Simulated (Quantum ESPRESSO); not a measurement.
# ZrO2 (Cubic zirconia): what a setting does to the phonons, part 4 of 4

Wanted: convergence of the phonon frequencies of ZrO2 (Cubic zirconia).

Quantum ESPRESSO 7.5; DFT LDA, scalar-relativistic, plane waves, PseudoDojo norm-conserving pseudopotentials.

So far. Step 18 (Linear response at Γ, k mesh 14×14×14): The highest optical mode without the LO-TO term lies at 582.8 cm⁻¹, +0.0 from the run before, and the lowest at 265.0 cm⁻¹. The relaxed cell has a = 5.024 Å (conventional setting).

The database entry behind the starting cell differs from later determinations by our own check (about 0.5 % short), so it need not match the best structure at ambient conditions.

### 19. Ground state, k mesh 16×16×16

scf.in

```
 &control
    calculation='scf',
    prefix='x',
    outdir='./tmp',
    pseudo_dir='./pseudo',
    tprnfor=.true.,
    tstress=.true.,
 /
 &system
    ibrav=2,
    celldm(1)=9.49456891,
    nat=3,
    ntyp=2,
    ecutwfc=92.0,
    occupations='fixed',
    nbnd=14,
 /
 &electrons
    conv_thr=1.0d-12,
    mixing_beta=0.7,
    electron_maxstep=100,
 /
ATOMIC_SPECIES
 Zr     91.2240  Zr.upf
 O      15.9990  O.upf
ATOMIC_POSITIONS crystal
 Zr     0.000000000   0.000000000   0.000000000
 O      0.750000000   0.750000000   0.750000000
 O      0.250000000   0.250000000   0.250000000
K_POINTS automatic
 16 16 16 0 0 0
```

Launch:

```console
$ OMP_NUM_THREADS=1 mpirun -n 4 pw.x -nk 4 -in scf.in > scf.out
```

The log of the run:

```text
[banners, grids, parts of the stress and lines that vanish by symmetry left out]
[banner, memory and clock lines left out]
Program PWSCF v.7.5

[...]
kinetic-energy cutoff     =      92.0000  Ry
     charge density cutoff     =     368.0000  Ry
     scf convergence threshold =      1.0E-12
[...]
Exchange-correlation= SLA  PW   NOGX NOGC
                           (   1   4   0   0   0   0   0)
[...]
48 Sym. Ops., with inversion, found
[...]
number of k points=   145
[...]
End of self-consistent calculation
[...]
highest occupied, lowest unoccupied level (ev):    12.5046   15.8623
!    total energy              =    -167.86050711 Ry
[...]
convergence has been achieved in  15 iterations
[...]
atom    1 type  1   force =    -0.00000000   -0.00000000   -0.00000000
     atom    2 type  2   force =     0.00000000    0.00000000   -0.00000000
     atom    3 type  2   force =    -0.00000000   -0.00000000    0.00000000
     Total force =     0.000000     Total SCF correction =     0.000000
[...]
total   stress  (Ry/bohr**3)                   (kbar)     P=        0.03
[...]
XML data file, charge density, pseudopotentials, collected wavefunctions
```

Run time: 59 s. Hardware: 4 MPI ranks of Arm Neoverse V1, shared host.

### 20. Linear response at Γ, k mesh 16×16×16

It starts from a fresh copy of the ground state of step 19.

ph.in

```
phonons
 &inputph
    prefix='x',
    outdir='./tmp',
    fildyn='s.dyn',
    tr2_ph=1.0d-18,
    epsil=.true.,
 /
0.000000000000 0.000000000000 0.000000000000
```

Launch:

```console
$ OMP_NUM_THREADS=1 mpirun -n 4 ph.x -nk 4 -in ph.in > ph.out
```

The log of the run:

```text
[banners, grids, parts of the stress and lines that vanish by symmetry left out]
[banner, memory and clock lines left out]
Program PHONON v.7.5

[...]
Exchange-correlation= PW
                           (   1   4   0   0   0   0   0)
[...]
kinetic-energy cut-off    =      92.0000  Ry
     charge density cut-off    =     368.0000  Ry
     convergence threshold     =      1.0E-18
[...]
Exchange-correlation= PW
                           (   1   4   0   0   0   0   0)
[...]
q = (   0.0000000   0.0000000   0.0000000 )
     49 Sym.Ops. (with q -> -q+G )
     G cutoff =  840.3082  (  25605 G-vectors)     FFT grid: ( 45, 45, 45)
     number of k points=   145
[...]
Mode symmetry, O_h (m-3m)  point group:
[...]
Dielectric constant
[...]
End of electric fields calculation
          Dielectric constant in cartesian axis
          (       5.770449534      -0.000000000       0.000000000 )
[...]
Effective charges Sum: Mean:        0.00005
[...]
Effective charges (d Force / dE) in cartesian axis with asr applied:
           atom    1  Zr    Mean Z*:        5.74209
[...]
atom    2  O     Mean Z*:       -2.87105
[...]
atom    3  O     Mean Z*:       -2.87105
[...]
q = (    0.000000000   0.000000000   0.000000000 )
[...]
freq (    1) =       0.031343 [THz] =       1.045474 [cm-1]
     freq (    2) =       0.031343 [THz] =       1.045474 [cm-1]
     freq (    3) =       0.031343 [THz] =       1.045474 [cm-1]
     freq (    4) =       7.944221 [THz] =     264.990680 [cm-1]
     freq (    5) =       7.944221 [THz] =     264.990680 [cm-1]
     freq (    6) =       7.944221 [THz] =     264.990680 [cm-1]
     freq (    7) =      17.471718 [THz] =     582.793776 [cm-1]
     freq (    8) =      17.471718 [THz] =     582.793776 [cm-1]
     freq (    9) =      17.471718 [THz] =     582.793776 [cm-1]
[...]
Mode symmetry, O_h (m-3m)  point group:
     freq (   1-   3) =          1.0  [cm-1]   --> T_1u G_15  G_4- I
     freq (   4-   6) =        265.0  [cm-1]   --> T_1u G_15  G_4- I
     freq (   7-   9) =        582.8  [cm-1]   --> T_2g G_25' G_5+ R
```

Run time: 23 min. Hardware: 4 MPI ranks.

The highest optical mode without the LO-TO term lies at 582.8 cm⁻¹, +0.0 from the run before, and the lowest at 265.0 cm⁻¹.

### 21. The series together: k divisions

No sum rule. Series, by row:

```
k divisions (longest)  mode 1 (cm⁻¹)  mode 2 (cm⁻¹)  mode 3 (cm⁻¹)  mode 4 (cm⁻¹)  mode 5 (cm⁻¹)  mode 6 (cm⁻¹)  mode 7 (cm⁻¹)  mode 8 (cm⁻¹)  mode 9 (cm⁻¹)  mean ε∞  pressure (GPa)  CPU time (s)
                    4          -0.23          -0.23          -0.23          264.2          264.2          264.2          582.7          582.7          582.7    5.788               0         349.1
                    6           1.15           1.15           1.15          264.9          264.9          264.9          582.8          582.8          582.8    5.773               0         648.9
                    8           1.15           1.15           1.15            265            265            265          582.8          582.8          582.8     5.77               0          1192
                   10          -0.86          -0.86          -0.86            265            265            265          582.8          582.8          582.8     5.77               0          1877
                   12           0.87           0.87           0.87            265            265            265          582.8          582.8          582.8     5.77               0          2832
                   14          -0.68          -0.68          -0.68            265            265            265          582.8          582.8          582.8     5.77               0          4073
                   16           1.05           1.05           1.05            265            265            265          582.8          582.8          582.8     5.77               0          5637
```

Shifts of the modes along the series. Table of frequency less that of the tightest run by k divisions:

```
k divisions  optical mode 1 (cm⁻¹)  optical mode 4 (cm⁻¹)
       4.00                  -0.81                  -0.13
       6.00                  -0.04                      0
       8.00                      0                   0.01
      10.00                  -0.01                      0
      12.00                      0                      0
      14.00                  -0.01                      0
      16.00                      0                      0
```

The optical modes lie up to 0.8 cm⁻¹ from the reference run of the series, and 0.01 cm⁻¹ in the run next to it. These are the frequencies of ph.x before the sum rule.

### 22. Results

- space group after relaxation: Fm-3m
- volume per atom: 10.6 Å³
- gap on the k-mesh: 3.36 eV
- highest optical zone-centre mode (no LO-TO term): 582.8 cm⁻¹
- lowest optical zone-centre mode: 265.0 cm⁻¹
- highest mode moved by the LO-TO term: 666.7 cm⁻¹
- mean high-frequency dielectric constant: 5.77
- largest Born charge in size (third of the trace): 5.74 e
- mean static dielectric constant: 36.5
- imaginary optical modes at the zone centre (no q mesh in this session): none
- shift between the two tightest values of k divisions: 0.0100 cm⁻¹

The step to the tightest k divisions moves no mode (acoustic ones at Γ apart) by more than 0.05 cm⁻¹, and from k divisions 4 on these modes hold within 1 cm⁻¹ of the tightest run. Over the series in k divisions the highest listed mode runs from 582.7 to 582.8 cm⁻¹ and the CPU time spans a factor of 16. At the LDA level the optical modes of ZrO2 (Cubic zirconia) at the zone centre (no LO-TO term) run from 265 to 583 cm⁻¹. Along the directions run, the highest mode that the macroscopic field moves lies at 667 cm⁻¹. Lattice motion raises the mean dielectric constant from 5.770 to 36.53. The Born charge of Zr is 5.742 e against a formal charge of +4: displacements drive charge along the bonds, a mark of mixed ionic and covalent bonding and of large LO-TO splittings. Of the 6 optical modes, 3 are infrared active alone and 3 are Raman active alone; inversion symmetry keeps the two sets apart. These are harmonic frequencies at zero temperature: anharmonic shifts and linewidths and thermal expansion are left out.

[Host names and launcher messages were left out of these logs when they were recorded.]

[Logs are printed without paths, hosts, clocks, repeated set-up lines and the standing remarks that a program may print on its own settings, such as how far it seeks lower states.]

[Hosts, paths, dates, database ids (printed as entryN), source tags and the programs' standing remarks are cut or masked in the printed files.]
